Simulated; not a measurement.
# Which site? a vacancy of Ga in glassy Ga2O3 (130 atoms)

Aim: make a vacancy of Ga at several sites of glassy Ga2O3 (130 atoms), relax each, and compare their energies.

Program: an electronic-structure code. Level of theory: Kohn-Sham DFT, PBE, PAW (set soft_2), plane waves. Results are calculated unless marked as measured.

## (1) The structure

The cell holds 130 atoms: 52 Ga and 78 O. Its edges and angles: a = 11.515 Å, b = 11.515 Å, c = 11.515 Å, α = 90.0°, β = 90.0°, γ = 90.0°. 130 atoms (52 Fe, 78 O) placed at random at 4.52 g/cm³, melted at 4500 K for 20 ps at fixed volume with the Morse and Coulomb pair potential with partial charges (Pedone, Malavasi, Menziani, Cormack and Segre, J. Phys. Chem. B 110, 11780 (2006)). Quenched from 4500 K to 300 K at 100 K/ps and fixed volume, held 5 ps. Then Fe was replaced by Ga (the potential has no terms for the new elements, so the cell is a start for a DFT relaxation).

Limits known from the start: The quench rate of 100 K/ps is orders of magnitude faster than experiment, which tends to freeze in extra defects. The starting topology of bonds comes from the classical model, and needn't be the one that DFT or experiment would give. The Brillouin zone is sampled at Γ only, in a cell whose shortest periodic width is 12 Å.

## (2) Single point at the start

A single point comes first, to see the forces before anything moves.

File input.yaml:

```yaml
crystal:
  lattice:
    - [11.5152, 0.0, 0.0]
    - [0.0, 11.5152, 0.0]
    - [0.0, 0.0, 11.5152]
  atoms:
    - { symbol: Ga, position: [0.32122, 0.40861, 0.81878] }
    - { symbol: Ga, position: [0.61125, 0.91678, 0.72673] }
    - { symbol: Ga, position: [0.70571, 0.1804, 0.63334] }
    - { symbol: Ga, position: [0.56877, 0.63975, 0.72879] }
    - { symbol: Ga, position: [0.86613, 0.95488, 0.84385] }
    - { symbol: Ga, position: [0.51214, 0.15156, 0.44276] }
    - { symbol: Ga, position: [0.92886, 0.57808, 0.22736] }
    - { symbol: Ga, position: [0.90346, 0.32466, 0.2026] }
    - { symbol: Ga, position: [0.08671, 0.81063, 0.5597] }
    - { symbol: Ga, position: [0.40341, 0.42483, 0.32675] }
    - { symbol: Ga, position: [0.75937, 0.84487, 0.26536] }
    - { symbol: Ga, position: [0.12466, 0.87962, 0.93953] }
    - { symbol: Ga, position: [0.23108, 0.2769, 0.48014] }
    - { symbol: Ga, position: [0.73237, 0.51241, 0.00843] }
    - { symbol: Ga, position: [0.28698, 0.89895, 0.72569] }
    - { symbol: Ga, position: [0.68614, 0.01083, 0.04154] }
    - { symbol: Ga, position: [0.57169, 0.76198, 0.05851] }
    - { symbol: Ga, position: [0.30737, 0.96576, 0.42337] }
    - { symbol: Ga, position: [0.43626, 0.5129, 0.08236] }
    - { symbol: Ga, position: [0.04617, 0.06401, 0.37375] }
    - { symbol: Ga, position: [0.48693, 0.37332, 0.61844] }
    - { symbol: Ga, position: [0.02792, 0.16195, 0.66093] }
    - { symbol: Ga, position: [0.36852, 0.7184, 0.90755] }
    - { symbol: Ga, position: [0.88103, 0.76578, 0.0712] }
    - { symbol: Ga, position: [0.33064, 0.62274, 0.56794] }
    - { symbol: Ga, position: [0.04428, 0.12625, 0.08549] }
    - { symbol: Ga, position: [0.07112, 0.81296, 0.25365] }
    - { symbol: Ga, position: [0.55834, 0.25746, 0.88397] }
    - { symbol: Ga, position: [0.32117, 0.89046, 0.10922] }
    - { symbol: Ga, position: [0.36891, 0.13834, 0.67061] }
    - { symbol: Ga, position: [0.79241, 0.12178, 0.31845] }
    - { symbol: Ga, position: [0.82869, 0.93072, 0.55539] }
    [... 92 atom lines left out ...]
    - { symbol: O, position: [0.33202, 0.06778, 0.06934] }
    - { symbol: O, position: [0.31706, 0.88635, 0.91515] }
    - { symbol: O, position: [0.44266, 0.34459, 0.12299] }
    - { symbol: O, position: [0.40609, 0.15912, 0.8603] }
    - { symbol: O, position: [0.48117, 0.3395, 0.45248] }
    - { symbol: O, position: [0.43569, 0.96855, 0.70307] }
kpoints:
  mp_grid: { grid: [1, 1, 1] }
hamiltonian:
  xc: pbe
scf:
  occupations: { method: fixed }
output:
  forces: true
```

Run with:

```bash
$ dft run input.yaml --threads 4 --pin off --max-ram 8192MiB --backend cpu --events-out ev --progress --plain --runs-dir out
```

Numbers of over 12 decimals in the logs are rounded to 6 here.

What it wrote:

```text
[...]
Pseudopotentials: kind: paw
Pseudopotential: Ga, paw, valence charge 13, recommended cutoff 420 eV (normal), Ga.paw
Pseudopotential: O, paw, valence charge 6, recommended cutoff 420 eV (normal), O.paw
[... 5 lines on functional and potentials left out ...]
Crystal: 130 atoms, lattice volume = 1526.914 Å³
Basis set: ecut = 420 eV, 29855 PW (Γ), exchange–correlation on 160×160×160 points (8 copies of the dense FFT grid, shifted against one another)
Bands: 702, of which v1, the nominal top of the filled ones, is band 572 counted from 1 (571 counted from 0)
Symmetry: 1 space group operations
Space group: P1 (ITA 1), of the structure as read, at distance tolerance 1.2e-4 Å
k-points: 1
[... 5 lines on functional and potentials left out ...]
Initial density: superposition of atomic densities (neutral atoms: chi_scale 0, normalization atom), corrected by the library's trained network
Initial wavefunctions: pseudopotential atomic-orbital guess
[...]
SCF iter   1: F=—  HF=-240991.891072 eV  |F-HF|=—  |Δ(HF+E_count)|=         —  Δρ=2.72e-3  dr2=1.33e-1  ethr=1.77e-3  ⟨swp⟩=4.0  Hψ=1912  notcnv=0  defer=127
preconditioner: auto → Resta (q_TF=auto, 2.600 Å⁻¹)  ε∞=4.8  [insulator: Δε(μ)=0.555 eV  Ē_g=16.552 eV  n_scr=460 (ndim 8)  ℏωp=32.1 eV  f_vac=0.053  ε∞_Penn≈4.8]
[...]
SCF iter   9: F=—  HF=-240991.881805 eV  |F-HF|=—  |Δ(HF+E_count)|=   1.23e-6  Δρ=6.07e-6  dr2=5.73e-7  ethr=1.29e-10  ⟨swp⟩=2.0  Hψ=1151  notcnv=0  defer=123
SCF iter  10: F=-240991.881805 eV  HF=-240991.881805 eV  |F-HF|=3.66e-8  |Δ(HF+E_count)|=   1.02e-7  Δρ=1.73e-6  dr2=5.10e-8  ethr=8.74e-12  ⟨swp⟩=2.0  Hψ=2427  notcnv=0
SCF 1 converged in 10 iterations: F = -240991.881805 eV  dr2 = 5.10e-8
[...]
SCF converged after 10 iterations
Free energy (F): -240991.881805 eV
Harris-Foulkes:  -240991.881805 eV  (|F-HF|=3.66e-8)
Internal energy: -240991.881805 eV  (E = F + TS)
E sigma→0 (E₀):  -240991.881805 eV
Fermi energy:    7.210811 eV
--- Per-component energies (eV) ---
[...]
Σ components = -240991.881805   (vs F -240991.881805, Δ=0.00e0)
--- Forces (eV/Å), atoms counted from 1 ---
  atom   1  Ga    -0.67195451     0.53612053     0.83681974
  atom   2  Ga    -1.24507498     0.21180249     0.49880062
  atom   3  Ga    -0.53251002     0.34645208     0.29634367
  atom   4  Ga    -0.66565099     0.84110370    -0.05043836
[...]
atom 130  O      0.60036093     0.47297427     0.09347911
  max |Σ_I F_I| component: 1.08e-4 eV/Å
```

Run time: 38 s. Hardware: 4 threads of Arm Neoverse V1, shared host; peak memory 2.6 GiB; 2.5 min of CPU time.

The r.m.s. force at the start is 0.55 eV/Å.

## (3) Relaxation

The atoms are relaxed in the fixed cell, aiming at the force tolerance of the input.

File input.yaml:

```yaml
crystal:
  lattice:
    - [11.5152, 0.0, 0.0]
    - [0.0, 11.5152, 0.0]
    - [0.0, 0.0, 11.5152]
  atoms:
    [... the 130 atom lines of step 2 ...]
kpoints:
  mp_grid: { grid: [1, 1, 1] }
hamiltonian:
  xc: pbe
scf:
  occupations: { method: fixed }
output:
  forces: true
relax:
  f_tol: 0.05
  max_steps: 120
```

What it wrote:

```text
[...]
Crystal: 130 atoms, lattice volume = 1526.914 Å³
Basis set: ecut = 420 eV, 29855 PW (Γ), exchange–correlation on 160×160×160 points (8 copies of the dense FFT grid, shifted against one another)
Bands: 702, of which v1, the nominal top of the filled ones, is band 572 counted from 1 (571 counted from 0)
Symmetry: 1 space group operations
[...]
k-points: 1
[...]
SCF iter   1: F=—  HF=-240991.891072 eV  |F-HF|=—  |Δ(HF+E_count)|=         —  Δρ=2.72e-3  dr2=1.33e-1  ethr=1.77e-3  ⟨swp⟩=4.0  Hψ=1912  notcnv=0  defer=127
[...]
SCF iter   6: F=-240991.881781 eV  HF=-240991.881786 eV  |F-HF|=4.93e-6  |Δ(HF+E_count)|=   6.45e-5  Δρ=5.39e-5  dr2=5.05e-5  ethr=5.46e-9  ⟨swp⟩=2.0  Hψ=2354  notcnv=0
SCF 1 converged in 6 iterations: F = -240991.881781 eV  dr2 = 5.05e-5
[...]
relax step   1: F+E_penalty+E_count = -240991.88178063 eV  Δ(F+E_penalty+E_count) = +0.000e0 eV  max|allowed force component| = 2.295e0 eV/Å  Δτ_max = 0.0000 Å  (6 SCF iters, dr2 threshold 6.25e-5 eV, accepted)
[...]
relax step   2: F+E_penalty+E_count = -240995.68362357 eV  Δ(F+E_penalty+E_count) = -3.802e0 eV  max|allowed force component| = 1.374e0 eV/Å  Δτ_max = 0.1922 Å  (8 SCF iters, dr2 threshold 1.00e-4 eV, accepted)
[...]
relax step   3: F+E_penalty+E_count = -240998.87523074 eV  Δ(F+E_penalty+E_count) = -3.192e0 eV  max|allowed force component| = 6.877e-1 eV/Å  Δτ_max = 0.2000 Å  (8 SCF iters, dr2 threshold 1.00e-4 eV, accepted)
relax step   4: F+E_penalty+E_count = -241000.71221174 eV  Δ(F+E_penalty+E_count) = -1.837e0 eV  max|allowed force component| = 3.534e-1 eV/Å  Δτ_max = 0.2000 Å  (8 SCF iters, dr2 threshold 1.00e-4 eV, accepted)
relax step   5: F+E_penalty+E_count = -241001.45121327 eV  Δ(F+E_penalty+E_count) = -7.390e-1 eV  max|allowed force component| = 1.921e-1 eV/Å  Δτ_max = 0.2000 Å  (8 SCF iters, dr2 threshold 3.13e-5 eV, accepted)
relax step   6: F+E_penalty+E_count = -241001.70608453 eV  Δ(F+E_penalty+E_count) = -2.549e-1 eV  max|allowed force component| = 1.136e-1 eV/Å  Δτ_max = 0.2000 Å  (8 SCF iters, dr2 threshold 9.74e-6 eV, accepted)
relax step   7: F+E_penalty+E_count = -241001.81463999 eV  Δ(F+E_penalty+E_count) = -1.086e-1 eV  max|allowed force component| = 8.627e-2 eV/Å  Δτ_max = 0.2000 Å  (9 SCF iters, dr2 threshold 3.81e-6 eV, accepted)
relax step   8: F+E_penalty+E_count = -241001.66993365 eV  Δ(F+E_penalty+E_count) = +1.447e-1 eV  max|allowed force component| = 8.854e-1 eV/Å  Δτ_max = 0.1979 Å  (9 SCF iters, dr2 threshold 2.60e-6 eV, rejected (line search))
relax step   9: F+E_penalty+E_count = -241001.87003134 eV  Δ(F+E_penalty+E_count) = -5.539e-2 eV  max|allowed force component| = 1.109e-1 eV/Å  Δτ_max = 0.0989 Å  (11 SCF iters, accepted)
relax step  10: F+E_penalty+E_count = -241001.91431319 eV  Δ(F+E_penalty+E_count) = -4.428e-2 eV  max|allowed force component| = 1.831e-1 eV/Å  Δτ_max = 0.0963 Å  (7 SCF iters, dr2 threshold 7.10e-6 eV, accepted)
relax step  11: F+E_penalty+E_count = -241001.99524031 eV  Δ(F+E_penalty+E_count) = -8.093e-2 eV  max|allowed force component| = 2.176e-1 eV/Å  Δτ_max = 0.1454 Å  (6 SCF iters, dr2 threshold 3.35e-5 eV, accepted)
relax step  12: F+E_penalty+E_count = -241002.07302417 eV  Δ(F+E_penalty+E_count) = -7.778e-2 eV  max|allowed force component| = 4.107e-1 eV/Å  Δτ_max = 0.1949 Å  (7 SCF iters, dr2 threshold 4.74e-5 eV, accepted)
relax step  13: F+E_penalty+E_count = -241002.19366739 eV  Δ(F+E_penalty+E_count) = -1.206e-1 eV  max|allowed force component| = 1.450e-1 eV/Å  Δτ_max = 0.2000 Å  (6 SCF iters, dr2 threshold 1.00e-4 eV, accepted)
relax step  14: F+E_penalty+E_count = -241002.20060632 eV  Δ(F+E_penalty+E_count) = -6.939e-3 eV  max|allowed force component| = 1.269e-1 eV/Å  Δτ_max = 0.2000 Å  (9 SCF iters, dr2 threshold 2.62e-6 eV, accepted)
relax step  15: F+E_penalty+E_count = -241002.20236941 eV  Δ(F+E_penalty+E_count) = -1.763e-3 eV  max|allowed force component| = 2.164e-1 eV/Å  Δτ_max = 0.1009 Å  (10 SCF iters, accepted)
relax step  16: F+E_penalty+E_count = -241002.22589221 eV  Δ(F+E_penalty+E_count) = -2.352e-2 eV  max|allowed force component| = 3.640e-2 eV/Å  Δτ_max = 0.0709 Å  (6 SCF iters, dr2 threshold 3.59e-5 eV, accepted)
[...]
relax step  17: F+E_penalty+E_count = -241002.22589670 eV  Δ(F+E_penalty+E_count) = -4.496e-6 eV  max|allowed force component| = 3.690e-2 eV/Å  Δτ_max = 0.0000 Å  (5 SCF iters, accepted)
SCF converged after 5 iterations
Free energy (F): -241002.225897 eV
[...]
Internal energy: -241002.225897 eV  (E = F + TS)
E sigma→0 (E₀):  -241002.225897 eV
Fermi energy:    6.825387 eV
[...]
--- Forces (eV/Å), atoms counted from 1 ---
  atom   1  Ga     0.00411389    -0.00094768     0.00548516
  atom   2  Ga    -0.00251004    -0.02187392     0.00107131
  atom   3  Ga     0.01106467    -0.00200794     0.02025413
  atom   4  Ga     0.01278832     0.00403249     0.00824138
  atom   5  Ga    -0.01195218    -0.01592829    -0.00681823
  atom   6  Ga    -0.01203133     0.00292576     0.00419772
  atom   7  Ga     0.01123804    -0.00377820    -0.01925237
  atom   8  Ga     0.01215322     0.00739571    -0.01128038
  atom   9  Ga     0.00633391    -0.00556637    -0.00994557
  atom  10  Ga    -0.00504269    -0.00325812    -0.01745739
  atom  11  Ga     0.00021709     0.00998431    -0.01609540
  atom  12  Ga    -0.00019296    -0.00350935    -0.00465512
  atom  13  Ga    -0.00088211    -0.00293123    -0.00996793
  atom  14  Ga     0.00524477     0.00832759    -0.00640250
[...]
atom 129  O     -0.00815128    -0.00779429    -0.01260510
  atom 130  O     -0.01609926     0.00907218     0.00013863
  max |Σ_I F_I| component: 2.23e-4 eV/Å
--- Relaxed structure (17 steps of the walk, 16 accepted, 0 SCFs on fresh bases) ---
  F+E_penalty+E_count = -241002.22589670 eV   max|allowed force component| = 3.690e-2 eV/Å
  atoms:
    - { symbol: Ga, position: [0.311699, 0.416546, 0.832837] }
    - { symbol: Ga, position: [0.577592, 0.930243, 0.700225] }
    - { symbol: Ga, position: [0.701155, 0.181644, 0.620875] }
    - { symbol: Ga, position: [0.584265, 0.649235, 0.727861] }
[...]
- { symbol: O, position: [0.419300, 0.971836, 0.668354] }
```

The job ended after 8.7 min (4 threads; peak memory 2.6 GiB).

The relaxation converged after 17 steps, 10.3 eV below its start, with a largest force component of 0.037 eV/Å.

## (4) Single point at the relaxed geometry

The electronic structure is read at the final geometry, in a run of its own.

File input.yaml:

```yaml
crystal:
  lattice:
    - [11.5152, 0.0, 0.0]
    - [0.0, 11.5152, 0.0]
    - [0.0, 0.0, 11.5152]
  atoms:
    - { symbol: Ga, position: [0.3117, 0.41655, 0.83284] }
    - { symbol: Ga, position: [0.57759, 0.93024, 0.70023] }
    - { symbol: Ga, position: [0.70115, 0.18164, 0.62087] }
    - { symbol: Ga, position: [0.58427, 0.64923, 0.72786] }
    - { symbol: Ga, position: [0.89941, 0.94671, 0.81561] }
    - { symbol: Ga, position: [0.50115, 0.18365, 0.4394] }
    [... 118 atom lines left out ...]
    - { symbol: O, position: [0.33942, 0.05454, 0.09755] }
    - { symbol: O, position: [0.3277, 0.88329, 0.94074] }
    - { symbol: O, position: [0.46559, 0.37469, 0.12743] }
    - { symbol: O, position: [0.39651, 0.13645, 0.85624] }
    - { symbol: O, position: [0.50367, 0.36023, 0.45578] }
    - { symbol: O, position: [0.4193, 0.97184, 0.66835] }
kpoints:
  mp_grid: { grid: [1, 1, 1] }
hamiltonian:
  xc: pbe
scf:
  occupations: { method: fixed }
output:
  forces: true
  stress: true
  populations: true
  dos:
    method: { smearing: { sigma: 0.1 } }
    de: 0.1
    projected: { site_lists: { Ga: [Ga], O: [O] } }
  eigenvalues: true
  write_density: true
  write_potential: true
  volumetric_format: npy
  elf: true
```

What it wrote:

```text
[...]
Crystal: 130 atoms, lattice volume = 1526.914 Å³
Basis set: ecut = 420 eV, 29855 PW (Γ), exchange–correlation on 160×160×160 points (8 copies of the dense FFT grid, shifted against one another)
Bands: 702, of which v1, the nominal top of the filled ones, is band 572 counted from 1 (571 counted from 0)
Symmetry: 1 space group operations
[...]
k-points: 1
[...]
SCF iter   1: F=—  HF=-241002.218706 eV  |F-HF|=—  |Δ(HF+E_count)|=         —  Δρ=2.24e-3  dr2=8.46e-2  ethr=1.77e-3  ⟨swp⟩=5.0  Hψ=2059  notcnv=0  defer=127
[...]
SCF iter   9: F=-241002.225890 eV  HF=-241002.225890 eV  |F-HF|=2.63e-8  |Δ(HF+E_count)|=   4.49e-7  Δρ=2.38e-6  dr2=9.63e-8  ethr=8.74e-12  ⟨swp⟩=13.0  Hψ=5521  notcnv=0
SCF 1 converged in 9 iterations: F = -241002.225890 eV  dr2 = 9.63e-8
[...]
SCF converged after 9 iterations
Free energy (F): -241002.225890 eV
[...]
Internal energy: -241002.225890 eV  (E = F + TS)
E sigma→0 (E₀):  -241002.225890 eV
Fermi energy:    6.825409 eV
[...]
--- Forces (eV/Å), atoms counted from 1 ---
  atom   1  Ga     0.00410466    -0.00181177     0.00564259
  atom   2  Ga    -0.00162325    -0.02167576     0.00008055
  atom   3  Ga     0.01112841    -0.00158953     0.02048105
  atom   4  Ga     0.01235357     0.00533023     0.00854315
  atom   5  Ga    -0.01224881    -0.01687714    -0.00653297
  atom   6  Ga    -0.01127734     0.00280163     0.00434581
  atom   7  Ga     0.01137425    -0.00452406    -0.01926784
  atom   8  Ga     0.01334343     0.00855521    -0.01113119
  atom   9  Ga     0.00529484    -0.00507734    -0.00969420
  atom  10  Ga    -0.00534939    -0.00314279    -0.01870765
  atom  11  Ga    -0.00028766     0.00996961    -0.01502723
  atom  12  Ga    -0.00047528    -0.00377339    -0.00450521
  atom  13  Ga    -0.00111672    -0.00303888    -0.01053760
  atom  14  Ga     0.00620363     0.00968756    -0.00613141
[...]
atom 129  O     -0.00821564    -0.00780889    -0.01201094
  atom 130  O     -0.01541612     0.00839665     0.00034479
  max |Σ_I F_I| component: 3.86e-5 eV/Å
--- Stress (GPa, compression-positive) ---
       -4.045316       1.347261       1.101188
        1.347261      -4.826596      -1.230408
        1.101189      -1.230409      -2.411262
  P = ⅓ Tr σ = -3.7611 GPa (-37.611 kbar)
--- Band table (eV) ---
[...]
--- Löwdin populations: 130 sites ---
  site symbol       q [e]
     0     Ga     11.9535
     1     Ga     11.9376
     2     Ga     11.9863
[...]
129      O      6.6489
  spilling = 0.003177 (of n_electrons = 1144.000000)
```

The job ended after 62 s (4 threads; peak memory 2.8 GiB).

Numbers from this run:

```
free energy                                      : -241002.2259 eV
free energy per atom                             : -1853.8633 eV/atom
SCF cycles                                       : 9
pressure                                         : -3.761 GPa
r.m.s. force component                           : 0.01022 eV/Å
longest force                                    : 0.03822 eV/Å
Fermi energy                                     : 6.825 eV
gap (highest filled to lowest empty level) : 1.344 eV
spilling of the projection                       : 0.003177
```

(Continued in part 2 of 3.)

[Logs are printed without paths, hosts, clocks, repeated set-up lines and the standing remarks that a program may print on its own settings, such as how far it seeks lower states.]

[Hosts, paths, dates, database ids (printed as entryN), source tags and the programs' standing remarks are cut or masked in the printed files.]
